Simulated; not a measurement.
# Optical response of a layer of GaSe (model structure)

Wanted: the polarisability per area and the absorbance of a GaSe (model structure) sheet. The cell was made here by substitution or stacking, whether or not such a phase is known.

Calculated with an electronic-structure code; DFT, PBE, plane-wave PAW, default files, scalar-relativistic, independent-particle optical response without local fields.

This is a report of a sequence of runs, with most program output left out.

## 1. The structure

The cell holds 4 atoms: 2 Se and 2 Ga. Its edges and angles: a = 5.790 Å, b = 5.790 Å, c = 29.566 Å, α = 90.0°, β = 90.0°, γ = 141.4°. All In replaced by Ga in a single layer of InSe. Vacuum lies along c. The height across the vacuum is the one that the program set for its solve, not the one typed.

## 2. Relaxation

The structure was built or cut out here, so it is relaxed before any spectrum is computed.

This step: DFT, PBE, plane-wave PAW, default files, scalar-relativistic, relaxation.

Input file input.yaml:

```yaml
crystal:
  lattice:
    - [5.79019377, 0.0, 0.0]
    - [-4.52505658, 3.61250699, 0.0]
    - [0.0, 0.0, 19.09573799]
  atoms:
    - { symbol: Se, position: [0.59210865, 0.40789135, 0.42451054] }
    - { symbol: Se, position: [0.1745285, 0.8254715, 0.57548946] }
    - { symbol: Ga, position: [0.0, 0.0, 0.49894568] }
    - { symbol: Ga, position: [0.76663715, 0.23336285, 0.50105432] }
  periodic: [true, true, false]
kpoints:
  mp_grid: { grid: [7, 7, 1] }
scf:
  occupations: { method: fermi_dirac, width: 0.05 }
hamiltonian:
  xc: pbe
  pseudopotentials: { kind: paw }
output:
  forces: true
  stress: true
relax:
  f_tol: 0.02
  max_steps: 50
  cell: {}
```

On the command line:

```console
dft run input.yaml --threads 4 --pin off --max-ram 8192MiB --backend cpu --events-out ev --progress --plain --runs-dir out
```

The job ended after 38 s (4 threads of Intel Xeon Platinum 8488C (Sapphire Rapids), shared host; peak memory 1.3 GiB).

With the open boundary the program solves in a cell lengthened to 29.6 Å along the normal; volumes below are of that cell.

Relaxation path:

```
step  energy less that of the first step (eV)  largest force component (eV/Å)  volume (Å³)
   1                                   0.0000                          1.1026       618.44
   2                                  -0.3291                          0.5951       593.69
   3                                  -0.4289                          0.3299       586.26
   4                                  -0.4643                          0.0671       571.77
   5                                  -0.4665                          0.0186       566.59
   6                                  -0.4670                          0.0037       564.51
  7*                                  -0.4656                          0.0036       564.51
```

Relaxation steps marked * repeat the geometry before them on a plane-wave basis chosen anew for their cell, so energy and pressure can jump there.

The run keeps the 4 symmetry operations that it works with, so distortions that break them were not tested.

```
cell as run  before   after  change
      a (Å)   5.790   5.344  -7.7 %
      b (Å)   5.790   5.344  -7.7 %
      γ (°)  141.40  138.04  -2.4 %
```

The atoms that moved most (Å, along periodic axes as changes of fractional coordinates times the final cell, across vacuum about the mean position):

```
atom      dx      dy      dz  length
 Ga3   0.029  -0.010  -0.274   0.276
 Ga4  -0.029   0.010   0.274   0.276
 Se2  -0.033   0.012   0.168   0.172
 Se1   0.033  -0.012  -0.168   0.172
```

Final coordinates:

```cif
data_structure
_symmetry_space_group_name_H-M 'P 1'
_symmetry_Int_Tables_number 1
_cell_length_a 5.3438
_cell_length_b 5.3438
_cell_length_c 29.5661
_cell_angle_alpha 90.000
_cell_angle_beta 90.000
_cell_angle_gamma 138.040
_cell_volume 564.51
loop_
_atom_site_label
_atom_site_type_symbol
_atom_site_fract_x
_atom_site_fract_y
_atom_site_fract_z
_atom_site_occupancy
Se1 Se 0.59564 0.40436 0.26849 1
Se2 Se 0.17099 0.82901 0.37737 1
Ga3 Ga 0.00311 0.99689 0.31298 1
Ga4 Ga 0.76352 0.23648 0.33289 1
```

The relaxation ends with a largest force component of 0.0036 eV/Å.

## 3. Ground state and bands

The self-consistent density comes first; it also tells whether there is a gap, which decides the occupations and the need for a Drude term.

This step: DFT, PBE, plane-wave PAW, default files, scalar-relativistic, ground state.

The cell differs from the one that the last finished run ended in (c 29.566 → 18.220 Å).

Input file input.yaml:

```yaml
crystal:
  lattice:
    - [5.3415415855, 0.1565804923, 0.0]
    - [-4.0767426293, 3.4549607081, 0.0]
    - [0.0, 0.0, 18.22]
  atoms:
    - { symbol: Se, position: [0.5956445942, 0.4043554058, 0.4116564578] }
    - { symbol: Se, position: [0.1709925558, 0.8290074442, 0.5883435422] }
    - { symbol: Ga, position: [0.003112885, -0.003112885, 0.4838482129] }
    - { symbol: Ga, position: [0.763524265, 0.236475735, 0.5161517871] }
kpoints:
  mp_grid: { grid: [8, 8, 1] }
  band_path:
    path:
      - [0.0, 0.0, 0.0]
      - [-0.28676051, -0.28676051, 0.0]
      - [0.28676051, -0.71323949, 0.0]
      - [0.5, -0.5, 0.0]
      - [0.0, 0.0, 0.0]
    npoints: 15
scf:
  occupations: { method: fermi_dirac, width: 0.05 }
  n_extra_bands: 8
hamiltonian:
  xc: pbe
  pseudopotentials: { kind: paw }
output:
  forces: true
  stress: true
  populations: true
  write_bands: true
```

Wall time 9.3 s (4 threads); peak memory 1 GiB; 34 s of CPU time.

This step gave:

| Property | Result |
| --- | --- |
| free energy | -18506.3637 eV |
| Fermi energy | -1.086 eV |
| gap by band count | 1.633 eV |
| electrons | 58 |
| symmetry operations | 4 |
| gap on the path | 1.616 eV |
| least direct gap on the path | 2.075 eV |

There is a gap, 1.62 eV on the path, so no carriers' term is needed.

Electronic bands along the path, in eV, zero at the Fermi level; v1 is the highest filled band, c1 the lowest empty one:

```
          point     v4     v3     v2     v1    c1    c2    c3    c4
              Γ  -2.68  -2.25  -2.08  -1.76  0.84  1.28  2.79  3.67
0.47 of the way  -3.45  -3.03  -2.68  -2.19  1.54  1.94  2.51  4.03
              X  -3.40  -2.84  -2.61  -1.77  1.41  2.53  3.18  3.43
0.53 of the way  -3.58  -3.05  -2.83  -2.05  1.43  2.20  3.53  3.54
             A1  -3.40  -2.84  -2.61  -1.77  1.41  2.53  3.18  3.43
0.47 of the way  -3.66  -2.70  -2.03  -0.95  2.27  3.12  3.41  3.57
              Y  -2.92  -2.02  -1.68  -0.80  1.63  1.69  3.75  3.94
0.47 of the way  -2.82  -2.04  -1.71  -1.48  0.84  2.14  2.58  4.11
              Γ  -2.68  -2.25  -2.08  -1.76  0.84  1.28  2.79  3.67
```

## 4. Spectrum

With the density converged, the vertical transitions are summed over the zone.

This step: DFT, PBE, plane-wave PAW, default files, scalar-relativistic, independent-particle optical response without local fields.

input.yaml, the sections that differ from step 3:

```yaml
kpoints:
  mp_grid: { grid: [8, 8, 1] }
scf:
  occupations: { method: fixed }
output:
  optics:
    e_range: [0, 12]
    de: 0.05
    sigma: 0.1
    nscf_kmesh: { grid: [14, 14, 1] }
    bands: { spectra_wanted_up_to: 12 }
# crystal, hamiltonian: as in step 3
```

It took 76 s on 4 threads; peak memory 2.3 GiB; 4.9 min of CPU time.

Numbers from this step:

```
static polarisability along x                         : 3.376 Å
onset (0.5 % absorbance, or the direct gap if higher) : 2.076 eV
strongest absorbance peak                             : 3.188 eV
peak absorbance                                       : 16.15 %
least direct gap on the mesh                          : 2.076 eV
bands summed                                          : 77
spectra valid up to                                   : 17.34 eV
program's estimate of the k-sum error in Im epsilon   : 0.13 %
electrons in the f-sum                                : 18.83
```

The absorbance of the free sheet has structure finer than the step of the table below, so its rows give means over 0.25 eV, whole bins alone (the curve runs from 0 to 12 eV). Peaks (eV: height): E ∥ x 3.200: 16.1, 4.200: 12.8, 5.150: 16.0, 6.350: 12.5, 7.500: 10.2, 8.900: 8.70, 11.100: 7.00; E ∥ y 4.850: 22.0, 6.250: 12.8, 7.450: 9.76.

The absorbance of the free sheet by photon energy; means over each step:

```
photon energy (eV)  E ∥ x (%)  E ∥ y (%)
              1.75    0.00146     1.8e-4
              2.00      0.851      0.107
              2.25       3.22      0.431
              2.50       3.56       1.08
              2.75       4.24       1.95
              3.00       7.99       2.76
              3.25       13.4       3.90
              3.50       8.30       8.23
              3.75       7.29       12.7
              4.00       9.51       12.4
              4.25       11.4       13.6
              4.50       7.54       18.1
              4.75       9.81       21.0
              5.00       13.1       19.7
              5.25       14.1       15.4
              5.50       11.3       13.9
              5.75       10.0       10.0
              6.00       11.5       10.2
              6.25       12.2       12.3
              6.50       11.9       10.2
              6.75       9.63       8.13
              7.00       8.20       7.39
              7.25       8.21       7.48
              7.50       9.82       9.25
              7.75       8.04       8.45
              8.00       6.14       7.87
              8.25       5.13       5.77
              8.50       6.30       5.50
              8.75       7.90       5.99
              9.00       7.62       5.73
              9.25       5.46       5.43
              9.50       4.87       5.38
              9.75       4.57       5.29
             10.00       4.97       5.78
             10.25       4.77       4.53
             10.50       4.74       3.26
             10.75       4.95       3.08
             11.00       6.15       3.25
             11.25       5.33       3.12
             11.50       3.41       2.46
             11.75       3.09       2.02
```

The Im polarisability per area has structure finer than the step of the table below, so its rows give means over 0.25 eV, whole bins alone (the curve runs from 0 to 12 eV). Peaks (eV: height): E ∥ x 3.200: 9.51, 4.200: 5.50, 5.150: 5.88; E ∥ y 3.650: 6.35, 4.850: 9.30.

Im polarisability per area against photon energy; means over each step:

```
photon energy (eV)  E ∥ x (Å)  E ∥ y (Å)
              1.50          0          0
              1.75    0.00122     1.5e-4
              2.00      0.657     0.0815
              2.25       2.32      0.302
              2.50       2.32      0.679
              2.75       2.54       1.14
              3.00       4.61       1.48
              3.25       7.63       1.97
              3.50       4.08       4.08
              3.75       3.30       6.16
              4.00       4.14       5.63
              4.25       4.79       5.86
              4.50       2.86       7.84
              4.75       3.62       8.94
              5.00       4.76       7.87
              5.25       4.95       5.51
              5.50       3.65       4.64
              5.75       3.06       3.07
              6.00       3.41       2.99
              6.25       3.50       3.53
              6.50       3.29       2.76
              6.75       2.50       2.07
              7.00       2.01       1.80
              7.25       1.94       1.75
              7.50       2.29       2.14
              7.75       1.78       1.88
              8.00       1.29       1.69
              8.25       1.03       1.17
              8.50       1.24       1.08
              8.75       1.54       1.15
              9.00       1.45       1.06
              9.25      0.983      0.976
              9.50      0.849      0.942
              9.75      0.772      0.901
             10.00      0.822      0.966
             10.25      0.768      0.730
             10.50      0.744      0.505
             10.75      0.762      0.464
             11.00      0.937      0.481
             11.25      0.790      0.450
             11.50      0.484      0.345
             11.75      0.426      0.276
```

Re polarisability per area against photon energy:

```
photon energy (eV)  E ∥ x (Å)  E ∥ y (Å)
               0.0       3.38       3.19
               0.5       3.44       3.24
               1.0       3.65       3.37
               1.5       4.12       3.64
               2.0       6.01       4.26
               2.5       4.95       5.22
               3.0       7.36       5.74
               3.5       1.01       8.24
               4.0       2.49       3.65
               4.5      0.857       4.03
               5.0       1.27      -2.18
               5.5     -0.954      -2.54
               6.0     -0.308      -1.28
               6.5      -1.45      -2.30
               7.0      -1.36      -1.60
               7.5      -1.17      -1.43
               8.0      -1.48      -1.64
               8.5     -0.619      -1.33
               9.0      -1.46      -1.31
               9.5      -1.11      -1.15
              10.0     -0.876      -1.18
              10.5     -0.781      -1.18
              11.0     -0.693     -0.965
              11.5     -0.983     -0.959
              12.0     -0.775     -0.779
```

## 5. Static response with local fields

A static field by perturbation theory: the induced potential is included, and the Born charges come with it.

This step: DFT, PBE, plane-wave PAW, default files, scalar-relativistic, static field response by perturbation theory with local fields.

input.yaml, the sections that differ from step 4:

```yaml
crystal:
  lattice:
    - [5.3415415855, 0.1565804923, 0.0]
    - [-4.0767426293, 3.4549607081, 0.0]
    - [0.0, 0.0, 18.22]
  atoms:
    - { symbol: Se, position: [0.5956445942, 0.4043554058, 0.4116564578] }
    - { symbol: Se, position: [0.1709925558, 0.8290074442, 0.5883435422] }
    - { symbol: Ga, position: [0.003112885, -0.003112885, 0.4838482129] }
    - { symbol: Ga, position: [0.763524265, 0.236475735, 0.5161517871] }
  periodic: [true, true, false]
dielectric: {}
# kpoints, scf, hamiltonian: as in step 4
# output: removed
```

The job ended after 2.1 min (4 threads; peak memory 3.5 GiB; 7.8 min of CPU time).

Numbers from this step:

* static polarisability along x: 3.029 Å

Polarisability per area with local fields (Å):

```
 3.03 -0.05 -0.01
-0.05  2.91  0.00
-0.01  0.00  0.38
```

Diagonal elements. Born, by row:

```
atom  Z*xx (e)  Z*yy (e)  Z*zz (e)
 Se1    -2.379    -2.424    -0.197
 Se2    -2.379    -2.424    -0.197
 Ga3     2.379     2.424     0.197
 Ga4     2.379     2.424     0.197
```

The principal values of the polarisability per area with local fields are 0.38, 2.90 and 3.04 Å.

## 6. Outcome

- gap on the path: 1.62 eV
- least direct gap on the path: 2.08 eV
- static polarisability along x: 3.38 Å
- onset (0.5 % absorbance, or the direct gap if higher): 2.08 eV
- strongest absorbance peak: 3.19 eV
- peak absorbance: 16.2 %
- static polarisability along x (static response with local fields): 3.03 Å

What this shows: At this level (PBE, independent particles) the GaSe sheet has a static in-plane polarisability of 3.38 Å (3.03 Å with local fields) and absorbs 3.4 % of green light at normal incidence (E ∥ x). The gap is indirect (1.62 eV), so absorption without phonons can begin only at the direct gap of 2.08 eV. Lines 0.1 eV wide carry a tail of absorption under the direct gap, past the threshold already at 2.00 eV. In the base run the highest peak of the absorbance is 16.2 % of normally incident light, at 3.19 eV (E ∥ x, up to 12 eV). With local fields and the functional's kernel the static response is 3.03 against 3.38 for independent particles (-10 %). In the base spectrum excitons and phonon-assisted transitions are missing, and so are local fields; PBE gaps are as a rule too small, which pulls the onset down and the polarisability up. In the base run ε includes the program's bounded estimate of what the bands above those summed add. In the base run the cell is 18.2 Å high, and the in-plane polarisability is (ε − 1) times that height over 4π; a run in another cell uses its own height.

[Logs are printed without paths, hosts, clocks, repeated set-up lines and the standing remarks that a program may print on its own settings, such as how far it seeks lower states.]

[Hosts, paths, dates, database ids (printed as entryN), source tags and the programs' standing remarks are cut or masked in the printed files.]
